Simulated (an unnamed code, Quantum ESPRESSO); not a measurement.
# Bilayer InSe: surface electronic structure, part 6 of 7

Aim: the bands that angle-resolved photoemission would see on bilayer InSe, and the vacuum level.

What experiments report for this system:
- Band energy, 2L, splitting at Gamma between v and v1 (±3/2): 0.87 eV (micro-ARPES; exfoliated bilayer under graphene; 100 K; Graphene-covered film; difference of two fitted band energies). “Indirect to direct gap crossover in two-dimensional InSe revealed by ARPES”, 2019, arxiv:1901.06943.

The unnamed code and Quantum ESPRESSO 7.5; DFT, LDA, plane-wave PAW, default files, scalar-relativistic (the session's first sound run).

So far. Step 4 (Layer-resolved bands, DOS and potential): The largest force component on a free atom is 0.083 eV/Å. The relaxation held a dispersion term that this run leaves out, so the two needn't agree; the term doesn't enter the levels. Step 5 (With spin–orbit coupling): On this path the gap is indirect, 0.74 eV, with the valence top between K and Γ and the conduction bottom at Γ. The least direct gap is 0.88 eV.

## 9. Quantum ESPRESSO: bands

Level of this step: DFT, LDA, plane waves, ultrasoft GBRV pseudopotentials, scalar-relativistic (Quantum ESPRESSO).

The bands are solved at chosen points on the fixed potential, and their plane-wave coefficients give each state's share by layer.

Input file bands.in:

```
&control
  calculation = 'bands'
  prefix = 'pes'
  outdir = './tmp'
  pseudo_dir = './pp'
  verbosity = 'high'
/
&system
  ibrav = 0
  nat = 8
  ntyp = 2
  ecutwfc = 40.0
  ecutrho = 200.0
  occupations = 'smearing'
  nbnd = 51
  smearing = 'fd'
  degauss = 0.00147
/
&electrons
  conv_thr = 4.8e-08
  mixing_beta = 0.3
  electron_maxstep = 120
  mixing_mode = 'local-TF'
  diago_full_acc = .true.
/
ATOMIC_SPECIES
Se 78.9710 se_lda_v1.uspp.F.UPF
In 114.8180 in_lda_v1.4.uspp.F.UPF
CELL_PARAMETERS angstrom
 4.000000000 0.000000000 0.000000000
 -2.000000000 3.464101615 0.000000000
 0.000000000 0.000000000 28.797712000
ATOMIC_POSITIONS crystal
Se -0.000000000 -0.000000000 0.724934731
In 0.333333333 0.666666667 0.682016787
In 0.333333333 0.666666667 0.587672414
Se -0.000000000 -0.000000000 0.544831138
Se 0.333333333 0.666666667 0.455129686
In 0.666666667 0.333333333 0.412398584
In 0.666666667 0.333333333 0.318087050
Se 0.333333333 0.666666667 0.275164072
K_POINTS crystal
48
 0.33333333 0.33333333 0.00000000 1
 0.31666667 0.31666667 0.00000000 1
 0.30000000 0.30000000 0.00000000 1
 0.28333333 0.28333333 0.00000000 1
 0.26666667 0.26666667 0.00000000 1
 0.25000000 0.25000000 0.00000000 1
 ! [... 40 more points ...]
 0.36666667 0.26666667 0.00000000 1
 0.35000000 0.30000000 0.00000000 1
```

Started as:

```sh
OMP_NUM_THREADS=1 mpirun -n 8 pw.x -nk 8 -in bands.in > bands.out
```

The log of the run:

```text
[banner, memory and clock lines left out]
Program PWSCF v.7.5 starts

          URL

     Atomic positions and unit cell read from directory:
     ./tmp/pes.save/

     Message from routine setup:
     using ibrav=0 with symmetry is DISCOURAGED, use correct ibrav instead

     G-vector sticks info

     bravais-lattice index     =            0
     lattice parameter (alat)  =       7.5589  a.u.
     unit-cell volume          =    2692.8068 (a.u.)^3
     number of atoms/cell      =            8
     number of atomic types    =            2
     number of electrons       =        76.00
     number of Kohn-Sham states=           51
     kinetic-energy cutoff     =      40.0000  Ry
     charge density cutoff     =     200.0000  Ry
     Exchange-correlation=  SLA  PZ   NOGX NOGC
                           (   1   1   0   0   0   0   0)

     celldm(1)=   7.558904  celldm(2)=   0.000000  celldm(3)=   0.000000
     celldm(4)=   0.000000  celldm(5)=   0.000000  celldm(6)=   0.000000

     crystal axes: (cart. coord. in units of alat)
               a(1) = (   1.000000   0.000000   0.000000 )
               a(2) = (  -0.500000   0.866025   0.000000 )
               a(3) = (   0.000000   0.000000   7.199428 )

     reciprocal axes: (cart. coord. in units 2 pi/alat)
               b(1) = (  1.000000  0.577350 -0.000000 )
               b(2) = (  0.000000  1.154701  0.000000 )
               b(3) = (  0.000000 -0.000000  0.138900 )

     PseudoPot. # 1 for Se read from file:
     ./pp/se_lda_v1.uspp.F.UPF
     Pseudo is Ultrasoft + core correction, Zval =  6.0
     Generated by new atomic code, or converted to UPF format
     Using radial grid of  877 points,  6 beta functions with:
                l(1) =   0
                l(2) =   0
                l(3) =   1
                l(4) =   1
                l(5) =   2
                l(6) =   2
     Q(r) pseudized with  8 coefficients,  rinner =    1.300   1.300   1.300
                                                       1.300   1.300

     PseudoPot. # 2 for In read from file:
     ./pp/in_lda_v1.4.uspp.F.UPF
     Pseudo is Ultrasoft + core correction, Zval = 13.0
     Generated by new atomic code, or converted to UPF format
     Using radial grid of  889 points,  6 beta functions with:
                l(1) =   0
                l(2) =   0
                l(3) =   1
                l(4) =   1
                l(5) =   2
                l(6) =   2
     Q(r) pseudized with  6 coefficients,  rinner =    1.400   1.400   1.400
                                                       1.400   1.400

     atomic species   valence    mass     pseudopotential
     Se                6.00    78.97100     Se( 1.00)
     In               13.00   114.81800     In( 1.00)

      6 Sym. Ops. (no inversion) found

                                    s                        frac. trans.

      isym =  1     identity

 cryst.   s( 1) = (     1          0          0      )
                  (     0          1          0      )
                  (     0          0          1      )

 cart.    s( 1) = (  1.0000000 -0.0000000  0.0000000 )
                  (  0.0000000  1.0000000  0.0000000 )
                  (  0.0000000  0.0000000  1.0000000 )

      isym =  2     120 deg rotation - cryst. axis [0,0,1]

 cryst.   s( 2) = (     0          1          0      )
                  (    -1         -1          0      )
                  (     0          0          1      )

 cart.    s( 2) = ( -0.5000000 -0.8660254  0.0000000 )
                  (  0.8660254 -0.5000000  0.0000000 )
                  (  0.0000000  0.0000000  1.0000000 )

      isym =  3     120 deg rotation - cryst. axis [0,0,-1]

 cryst.   s( 3) = (    -1         -1          0      )
                  (     1          0          0      )
                  (     0          0          1      )

 cart.    s( 3) = ( -0.5000000  0.8660254  0.0000000 )
                  ( -0.8660254 -0.5000000  0.0000000 )
                  (  0.0000000  0.0000000  1.0000000 )

      isym =  4     inv. 180 deg rotation - cart. axis [1,0,0]

 cryst.   s( 4) = (    -1          0          0      )
                  (     1          1          0      )
                  (     0          0          1      )

 cart.    s( 4) = ( -1.0000000  0.0000000  0.0000000 )
                  (  0.0000000  1.0000000  0.0000000 )
                  (  0.0000000  0.0000000  1.0000000 )

      isym =  5     inv. 180 deg rotation - cryst. axis [0,1,0]

 cryst.   s( 5) = (     1          1          0      )
                  (     0         -1          0      )
                  (     0          0          1      )

 cart.    s( 5) = (  0.5000000  0.8660254  0.0000000 )
                  (  0.8660254 -0.5000000  0.0000000 )
                  (  0.0000000  0.0000000  1.0000000 )

      isym =  6     inv. 180 deg rotation - cryst. axis [1,1,0]

 cryst.   s( 6) = (     0         -1          0      )
                  (    -1          0          0      )
                  (     0          0          1      )

 cart.    s( 6) = (  0.5000000 -0.8660254  0.0000000 )
                  ( -0.8660254 -0.5000000  0.0000000 )
                  (  0.0000000  0.0000000  1.0000000 )

   Cartesian axes

     site n.     atom                  positions (alat units)
         1        Se     tau(   1) = (   0.0000000   0.0000000   5.2191154  )
         2        In     tau(   2) = (  -0.0000000   0.5773503   4.9101308  )
         3        In     tau(   3) = (  -0.0000000   0.5773503   4.2309052  )
         4        Se     tau(   4) = (   0.0000000   0.0000000   3.9224726  )
         5        Se     tau(   5) = (  -0.0000000   0.5773503   3.2766734  )
         6        In     tau(   6) = (   0.5000000   0.2886751   2.9690339  )
         7        In     tau(   7) = (   0.5000000   0.2886751   2.2900448  )
         8        Se     tau(   8) = (  -0.0000000   0.5773503   1.9810239  )

   Crystallographic axes

     site n.     atom                  positions (cryst. coord.)
         1        Se     tau(   1) = (  0.0000000  0.0000000  0.7249347  )
         2        In     tau(   2) = (  0.3333333  0.6666667  0.6820168  )
         3        In     tau(   3) = (  0.3333333  0.6666667  0.5876724  )
         4        Se     tau(   4) = (  0.0000000  0.0000000  0.5448311  )
         5        Se     tau(   5) = (  0.3333333  0.6666667  0.4551297  )
         6        In     tau(   6) = (  0.6666667  0.3333333  0.4123986  )
         7        In     tau(   7) = (  0.6666667  0.3333333  0.3180870  )
         8        Se     tau(   8) = (  0.3333333  0.6666667  0.2751641  )

     number of k points=    48  Fermi-Dirac smearing, width (Ry)=  0.0015
                       cart. coord. in units 2pi/alat
[...]
k(    3) = (   0.3000000   0.5196152   0.0000000), wk =   0.0416667
        k(    4) = (   0.2833333   0.4907477   0.0000000), wk =   0.0416667
        k(    5) = (   0.2666667   0.4618802   0.0000000), wk =   0.0416667
        k(    6) = (   0.2500000   0.4330127   0.0000000), wk =   0.0416667
        k(    7) = (   0.2333333   0.4041452   0.0000000), wk =   0.0416667
        k(    8) = (   0.2166667   0.3752777   0.0000000), wk =   0.0416667
        k(    9) = (   0.2000000   0.3464102   0.0000000), wk =   0.0416667
        k(   10) = (   0.1833333   0.3175426   0.0000000), wk =   0.0416667
        k(   11) = (   0.1666667   0.2886751   0.0000000), wk =   0.0416667
        k(   12) = (   0.1500000   0.2598076   0.0000000), wk =   0.0416667
        k(   13) = (   0.1333333   0.2309401   0.0000000), wk =   0.0416667
        k(   14) = (   0.1166667   0.2020726   0.0000000), wk =   0.0416667
        k(   15) = (   0.1000000   0.1732051   0.0000000), wk =   0.0416667
        k(   16) = (   0.0833333   0.1443376   0.0000000), wk =   0.0416667
[...]
cryst. coord.
[...]
k(   41) = (   0.4666667   0.0666667   0.0000000), wk =   0.0416667
        k(   42) = (   0.4500000   0.1000000   0.0000000), wk =   0.0416667
        k(   43) = (   0.4333333   0.1333333   0.0000000), wk =   0.0416667
        k(   44) = (   0.4166667   0.1666667   0.0000000), wk =   0.0416667
        k(   45) = (   0.4000000   0.2000000   0.0000000), wk =   0.0416667
        k(   46) = (   0.3833333   0.2333333   0.0000000), wk =   0.0416667
        k(   47) = (   0.3666667   0.2666667   0.0000000), wk =   0.0416667
        k(   48) = (   0.3500000   0.3000000   0.0000000), wk =   0.0416667

     Dense  grid:   128273 G-vectors     FFT dimensions: (  36,  36, 250)

     Smooth grid:    92031 G-vectors     FFT dimensions: (  32,  32, 225)

     The potential is recalculated from file :
     ./tmp/pes.save/charge-density

     negative rho (up, down):  4.197E-04 0.000E+00
     Starting wfcs are   52 randomized atomic wfcs

     Band Structure Calculation
     Davidson diagonalization with overlap

     Computing kpt #:     1  of     6 on this pool

     Computing kpt #:     2  of     6 on this pool

     Computing kpt #:     3  of     6 on this pool

     Computing kpt #:     4  of     6 on this pool

     Computing kpt #:     5  of     6 on this pool

     Computing kpt #:     6  of     6 on this pool

     ethr =  6.32E-11,  avg # of iterations = 82.6

     End of band structure calculation

          k = 0.3333 0.5774 0.0000 ( 11490 PWs)   bands (ev):

   -13.6986 -13.6927 -13.5826 -13.5766 -13.4932 -13.4853 -13.3510 -13.3423
   -13.2131 -13.2042 -13.1628 -13.1528 -13.1381 -13.1303 -13.0378 -13.0321
   -13.0284 -13.0226 -12.8116 -12.8018 -10.9085 -10.9051 -10.7627 -10.7585
    -5.2576  -5.2455  -4.4421  -4.4227  -3.0168  -2.8705  -2.5580  -2.4929
    -1.5517  -1.2684  -0.9849  -0.7748  -0.6594  -0.3201   2.9552   3.1229
     3.8160   3.8683   4.6076   4.7288   5.6670   5.8651   6.9041   6.9317
     7.8202   7.9486   8.1859

          k = 0.3167 0.5485 0.0000 ( 11470 PWs)   bands (ev):

   -13.6985 -13.6919 -13.5821 -13.5758 -13.4933 -13.4854 -13.3505 -13.3418
   -13.2137 -13.2049 -13.1621 -13.1521 -13.1380 -13.1302 -13.0399 -13.0313
   -13.0291 -13.0205 -12.8118 -12.8020 -10.9354 -10.8918 -10.7696 -10.7629
    -5.2592  -5.2445  -4.4418  -4.4215  -2.9992  -2.8416  -2.5347  -2.4653
    -1.6102  -1.2534  -0.9887  -0.7848  -0.6262  -0.3121   2.9635   3.1438
     3.8130   3.8575   4.5868   4.7521   5.6733   5.8722   6.8233   6.9075
     7.7444   7.8454   8.1084

          k = 0.3000 0.5196 0.0000 ( 11454 PWs)   bands (ev):

   -13.6980 -13.6895 -13.5803 -13.5733 -13.4935 -13.4856 -13.3491 -13.3405
   -13.2155 -13.2066 -13.1609 -13.1508 -13.1378 -13.1301 -13.0433 -13.0343
   -13.0261 -13.0171 -12.8126 -12.8028 -10.9798 -10.8911 -10.7907 -10.7781
    -5.2630  -5.2346  -4.4343  -4.4127  -2.9426  -2.7632  -2.4683  -2.3905
[...]
7.5589   7.7178   7.9282

          k = 0.2833 0.4907 0.0000 ( 11472 PWs)   bands (ev):

[...]
7.3189   7.6165   7.7406

          k = 0.2667 0.4619 0.0000 ( 11480 PWs)   bands (ev):

[...]
7.0625   7.5008   7.6109

          k = 0.2500 0.4330 0.0000 ( 11486 PWs)   bands (ev):

[...]
6.8093   7.3355   7.5796

          k = 0.2333 0.4041 0.0000 ( 11488 PWs)   bands (ev):

[...]
6.5756   7.1637   7.5907

          k = 0.2167 0.3753 0.0000 ( 11490 PWs)   bands (ev):

[...]
6.3865   6.9972   7.5911

          k = 0.2000 0.3464 0.0000 ( 11490 PWs)   bands (ev):

[...]
6.2971   6.8445   7.5425

          k = 0.1833 0.3175 0.0000 ( 11501 PWs)   bands (ev):

[...]
6.3206   6.7167   7.4146

          k = 0.1667 0.2887 0.0000 ( 11543 PWs)   bands (ev):

[...]
6.3874   6.6306   7.2379

          k = 0.1500 0.2598 0.0000 ( 11527 PWs)   bands (ev):

[...]
6.4443   6.6164   7.0653

          k = 0.1333 0.2309 0.0000 ( 11521 PWs)   bands (ev):

[...]
6.4761   6.6652   6.9244

          k = 0.1167 0.2021 0.0000 ( 11545 PWs)   bands (ev):

[...]
6.5198   6.6528   6.8177

          k = 0.1000 0.1732 0.0000 ( 11557 PWs)   bands (ev):

[...]
6.5418   6.5992   6.6885

          k = 0.0833 0.1443 0.0000 ( 11551 PWs)   bands (ev):

[...]
6.4603   6.5816   6.6560

[...]
k = 0.4667 0.3464 0.0000 ( 11514 PWs)   bands (ev):

[...]
7.4848   7.9792   8.1808

          k = 0.4500 0.3753 0.0000 ( 11510 PWs)   bands (ev):

[...]
7.2497   7.9328   8.1491

          k = 0.4333 0.4041 0.0000 ( 11494 PWs)   bands (ev):

[...]
7.0654   7.6818   8.2609

          k = 0.4167 0.4330 0.0000 ( 11480 PWs)   bands (ev):

[...]
6.9769   7.4614   8.3531

          k = 0.4000 0.4619 0.0000 ( 11462 PWs)   bands (ev):

[...]
7.0206   7.3273   8.4215

          k = 0.3833 0.4907 0.0000 ( 11442 PWs)   bands (ev):

[...]
7.1968   7.3383   8.4443

          k = 0.3667 0.5196 0.0000 ( 11452 PWs)   bands (ev):

[...]
-1.6815  -1.2888  -0.9832  -0.8103  -0.5565  -0.3050   2.9843   3.1924
     3.7722   3.8212   4.5765   4.7983   5.6685   5.8680   6.5531   6.7504
     7.4670   7.5022   8.3681

          k = 0.3500 0.5485 0.0000 ( 11470 PWs)   bands (ev):

   -13.6987 -13.6921 -13.5822 -13.5760 -13.4933 -13.4854 -13.3505 -13.3418
   -13.2138 -13.2050 -13.1620 -13.1520 -13.1379 -13.1302 -13.0400 -13.0314
   -13.0290 -13.0204 -12.8118 -12.8020 -10.9326 -10.8929 -10.7688 -10.7624
    -5.2598  -5.2472  -4.4461  -4.4222  -3.0011  -2.8393  -2.5336  -2.4627
    -1.5971  -1.2637  -0.9861  -0.7881  -0.6263  -0.3150   2.9621   3.1437
     3.8091   3.8544   4.5934   4.7505   5.6695   5.8705   6.7993   6.9026
     7.7185   7.7725   8.2418

     XML data file, pseudopotentials, collected wavefunctions

```

(Part 6 of 7 ends here.)

[Logs are printed without paths, hosts, clocks, repeated set-up lines and the standing remarks that a program may print on its own settings, such as how far it seeks lower states.]

[Hosts, paths, dates, database ids (printed as entryN), source tags and the programs' standing remarks are cut or masked in the printed files.]

[Maps of the electrostatic potential energy from the unnamed code leave out the sawtooth potential of an applied field or a dipole correction, so their vacuum need not be flat; work functions include it.]
